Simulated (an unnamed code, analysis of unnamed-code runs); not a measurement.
# Ba2ZrO4(001): segregation of V_Ba, part 2 of 2

Question: does neutral V_Ba prefer the (001) surface of Ba2ZrO4 or the inside, and by how much? The same defect is put at one site in each of several layers from the top towards the middle of one slab. Model: a cell of 56 host atoms with 1 Ba taken out.

unnamed code; plane-wave PAW DFT, PBE; a slab with vacuum, neutral defects.

So far. Step 2 (The clean slab): On a dense mesh the slab's energy differs by under 1 meV an atom, so the sampling is kept; the layers are compared at one sampling, where most of this error should cancel, which was not tested. Step 3 (Does the supercell reconstruct?): Atoms end at most 0.39 Å from the small cell's positions: the larger cell lets the slab distort, and the defects are built on the new structure.

### 4. The defect, layer by layer (continued)

Level of this step: plane-wave PAW DFT, PBE, periodic cell with vacuum; relaxation of a neutral defect in a slab; PAW set soft_1 (unnamed code).

Relaxation path:

```tsv
step	energy less that of the first step (eV)	largest force component (eV/Å)
1	0.0000	1.8200
2	-1.2946	0.6964
3	-1.6727	0.5779
4	-1.8053	0.2004
5	-1.8305	0.1098
6	-1.8412	0.0289
7	-1.8412	0.0289
8	-1.8432	0.0352
9	-1.8440	0.0241
10	-1.8440	0.0241
```

The atoms that moved most (Å, from the sites as typed, ahead of the random displacement, the mean shift of all atoms taken out):

```tsv
atom	dx	dy	dz	length
O8	-0.359	-0.331	-0.009	0.488
O22	-0.361	0.324	-0.010	0.486
O50	0.215	-0.003	-0.116	0.245
O23	-0.164	-0.004	0.141	0.217
O9	0.036	-0.003	-0.213	0.216
Ba1	0.192	-0.002	0.050	0.198
O24	-0.001	0.093	-0.165	0.189
O10	0.000	-0.099	-0.160	0.188
```

Neighbours of the ideal centre at the end:

```tsv
atom	distance (Å)
O23	2.933
O38	2.942
O51	2.948
O50	3.045
O8	3.164
O22	3.168
Zr5	3.428
O36	3.434
Zr19	3.435
O49	3.438
```

All relaxations:

```tsv
layer	depth (Å)	moment (μB)	outcome	structures computed	largest displacement from the input (Å)	time
1	0.09	0	converged	10	0.49	15 s
1	0.09	2	converged	10	0.50	38 s
2	4.10	0	converged	8	0.34	24 s
2	4.10	2	converged	13	0.35	41 s
```

The relaxation ends 34 meV an atom lower than the displaced start, with a largest force component of 0.024 eV/Å.

### 5. Energies and states

Single points on the relaxed structures give the energies, all at one sampling, and show where the defect's states lie.

Contents of layer1_M2.point.pbe/input.yaml:

```yaml
crystal:
  lattice:
    - [8.407086, 0.0, 0.0]
    - [0.0, 8.407086, 0.0]
    - [0.0, 0.0, 24.0]
  atoms:
    - { symbol: Ba, position: [0.25755518, 0.25147173, 0.72590446] }
    - { symbol: Ba, position: [0.50104205, 0.49051601, 0.27535388] }
[... 5 atom lines left out ...]
    - { symbol: O, position: [0.4566518, 0.49740213, 0.72695985] }
[... 13 atom lines left out ...]
    - { symbol: O, position: [0.4557882, 1.00515622, 0.72696007] }
    - { symbol: O, position: [0.48508356, 0.75139538, 0.63802164] }
[... 14 atom lines left out ...]
    - { symbol: O, position: [0.7504981, 0.49120158, 0.64220304] }
[... 11 atom lines left out ...]
    - { symbol: O, position: [1.02136998, 0.75143106, 0.64598193] }
    - { symbol: O, position: [0.75018273, 1.01135426, 0.64199244] }
[... 3 atom lines left out ...]
    - { symbol: O, position: [1.00049107, 0.73333387, 0.36550725] }
basis:
  ecutwfc: 420
  xc_grid: 2
hamiltonian:
  xc: pbe
  pseudopotentials: { kind: paw, paw: { folder: soft_1 } }
kpoints:
  mp_grid: { grid: [2, 2, 1] }
magnetization:
  spin_polarized: true
  initial_magnetization: 2
  spin_locking: { lock_magnetization: hard }
scf:
  occupations: { method: fermi_dirac, width: 0.01 }
  max_iter: 80
output:
  forces: true
  eigenvalues: true
  eigenstates: { localisation: true }
  populations: true
  write_density: true
  write_potential: true
  volumetric_format: npy
checkpoint:
  write: "../layer1_M2.point.pbe.run"
  compress: false
  write_wavefunctions: false
  write_every: 100000
```

Launch:

```
> dft run input.yaml --threads 32 --pin off --max-ram 84787MiB --backend cuda --events-out ev --progress --plain --runs-dir out --max-vram 78GiB
```

What it wrote:

```text
[...]
Crystal: 55 atoms, lattice volume = 1696.298 Å³
Basis set: ecut = 420 eV, 33125 PW (Γ), exchange–correlation on 120×120×324 points (8 copies of the dense FFT grid, shifted against one another)
Bands: 275, of which v1, the nominal top of the filled ones, is band 219 counted from 1 (218 counted from 0)
[...]
spin=Collinear: LDOS preconditioning applied to the charge; magnetization (m = ρ↑ − ρ↓) channel mixes plain (no charge-response kernel on spin).
SCF iter   2: F=—  HF=-140917.281087 eV  |F-HF|=—  |Δ(HF+E_count)|=    6.40e1  Δρ=1.69e-2 (↑1.69e-2 ↓1.57e-2)  dr2=3.29e1  dr2_m=2.67e-1  M=2.000 μB ∫|m|=2.183 μB  β_m=0.42  ethr=3.10e-3  ⟨swp⟩=2.8  H [...]
[...]
SCF iter  14: F=—  HF=-140957.151848 eV  |F-HF|=—  |Δ(HF+E_count)|=   4.07e-7  Δρ=1.62e-6 (↑1.26e-6 ↓1.62e-6)  dr2=2.28e-7  dr2_m=9.48e-9  M=2.000 μB ∫|m|=2.300 μB  β_m=0.72  ethr=1.41e-10  ⟨swp⟩=2.0  [...]
SCF iter  15: F=—  HF=-140957.151848 eV  |F-HF|=—  |Δ(HF+E_count)|=   8.52e-8  Δρ=7.57e-7 (↑6.20e-7 ↓7.57e-7)  dr2=2.39e-8  dr2_m=2.83e-9  M=2.000 μB ∫|m|=2.300 μB  β_m=0.76  ethr=5.20e-11  ⟨swp⟩=2.0  [...]
[...]
SCF 1 converged in 16 iterations: F = -140957.151848 eV  dr2 = 6.54e-9
[...]
SCF converged after 16 iterations
[...]
--- Löwdin populations: 55 sites ---
[...]
spilling = 0.012606 (of n_electrons = 438.000000)
[...]
```

It took 7.6 s on 1 × NVIDIA GB200 with 32 threads of Arm Neoverse V2, shared host; peak memory 2.8 GiB.

From eigenstates.tsv, first k-point; energies on the run's zero. The participation number counts the atoms that a state is spread over, of 55; bands count from 0.

```tsv
spin	band	energy (eV)	occupation	participation	largest share on	share
down	212	2.825	1.00	18.4	O48	0.13
down	213	2.846	1.00	16.5	O48	0.14
down	214	2.894	1.00	22.7	O35	0.08
down	215	2.909	1.00	17.9	O36	0.10
down	216	2.935	1.00	15.1	O8	0.13
down	217	2.988	0.78	15.1	O8	0.15
down	218	3.062	0.00	8.9	O36	0.20
down	219	3.079	0.00	8.2	O22	0.24
down	220	5.855	0.00	9.2	Ba2	0.12
down	221	6.179	0.00	9.7	Zr47	0.15
down	222	6.343	0.00	8.2	Ba29	0.16
up	214	2.786	1.00	15.4	O7	0.13
up	215	2.793	1.00	17.5	O35	0.12
up	216	2.812	1.00	16.3	O48	0.12
up	217	2.820	1.00	18.1	O21	0.11
up	218	2.834	1.00	18.0	O48	0.13
up	219	2.858	1.00	13.7	O14	0.12
up	220	5.853	0.00	9.2	Ba2	0.12
up	221	6.180	0.00	9.7	Zr47	0.15
up	222	6.320	0.00	8.2	Ba29	0.16
up	223	6.591	0.00	9.7	Zr19	0.15
up	224	6.861	0.00	22.2	Ba3	0.08
```

The largest moments in the atoms' spheres: O22 0.23, O36 0.21, O49 0.20, O8 0.19, O37 0.17, O24 0.15 μB.

Against the clean slab and Ba (bcc):

```tsv
layer	depth (Å)	total moment (μB)	formation energy (eV)	against the deepest layer (eV)
1	0.09	0	7.08	-0.25
1	0.09	2	6.97	-0.36
2	4.10	0	7.41	0.08
2	4.10	2	7.33	0.00
```

### 6. Summary of results

| Item | Value |
| --- | --- |
| highest less deepest of the layers obtained (PBE) | -0.36 eV |
| layer of the lowest energy (PBE) | 1 |

**Reading.** Under PBE V_Ba is 0.36 eV lower in layer 1 than in layer 2, 4.1 Å down, so it segregates to the surface. At 600 K the Boltzmann factor between the best layer and the deepest is about 1001 a site, entropy of vibration left out. The clean slab's gap at this sampling is 2.76 eV. Limits: neutral states alone; one site a layer, which need not be the same crystallographic site in every layer, at most four layers; one defect on one side of the slab, 8.4 Å from its images and with no dipole correction; the deepest layer of so thin a slab is not yet bulk, and the thickness was not varied; the in-plane lattice is the database's, not relaxed here; no adsorbates, no temperature.

[Logs are printed without paths, hosts, clocks, repeated set-up lines and the standing remarks that a program may print on its own settings, such as how far it seeks lower states.]

[Hosts, paths, dates, database ids (printed as entryN), source tags and the programs' standing remarks are cut or masked in the printed files.]

[Maps of the electrostatic potential energy from the unnamed code leave out the sawtooth potential of an applied field or a dipole correction, so their vacuum need not be flat.]
